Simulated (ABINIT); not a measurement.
An input for ABINIT 10.8.3 (MgO (P6_3mc)):

```
acell 3*1.0 Angstrom
rprim 
  3.307786986490 0.000000000027 0.000000000000
  -1.653893493269 2.864627560595 0.000000000000
  0.000000000000 0.000000000000 4.982881670000
ntypat 2
znucl 12 8
natom 4
typat 1 1 2 2
xred 
  0.333333333333 0.666666666667 0.002159740000
  0.666666666667 0.333333333333 0.502159740000
  0.333333333333 0.666666666667 0.402440260000
  0.666666666667 0.333333333333 0.902440260000
pp_dirpath "pseudos"
pseudos "Mg.upf, O.upf"
ecut 38
ngkpt 3 3 2
nshiftk 1
shiftk 0 0 0
kptopt 1
chksymbreak 0
istwfk *1
occopt 1
irdwfk 1
optdriver 3
nband 156
ecuteps 8.3
inclvkb 2
awtr 1
symchi 1
irdqps 1
gwcalctyp 28
nqptdm 5
qptdm 
  0.3333333333 0.0000000000 0.0000000000
  0.3333333333 0.3333333333 0.0000000000
  0.0000000000 0.0000000000 0.5000000000
  0.3333333333 0.0000000000 0.5000000000
  0.3333333333 0.3333333333 0.5000000000
indata_prefix "in"
outdata_prefix "out"
tmpdata_prefix "tmp"
```

```sh
OMP_NUM_THREADS=1 mpirun -n 4 abinit run.abi > log; mrgscr < mrgscr.stdin
```

How long will it take on 4 MPI ranks of Arm Neoverse V1, shared host, and how much memory?

It took 24 s; on shared hardware allow 12 s to 49 s. Peak host memory was 0.76 GiB.

[Paths, hosts, dates, memory and timing lines, banners, echoed tables and standing remarks are left out of the program output.]

[Logs are printed without paths, hosts, clocks, repeated set-up lines and the standing remarks that a program may print on its own settings, such as how far it seeks lower states.]

[Runs of the session that timed out or met a known fault of the program may be left out.]

[Hosts, paths, dates, database ids (printed as entryN), source tags and the programs' standing remarks are cut or masked in the printed files.]

[G0W0 gaps are taken among the corrected bands and points alone; a level outside them can change the order at an edge.]

[Where the unnamed code stands beside ABINIT at settings called matched, ABINIT's density can come from a denser mesh and the files from another edition; pairs whose starting gaps differed by over 0.03 eV were left out, so agreement reads better than it is.]
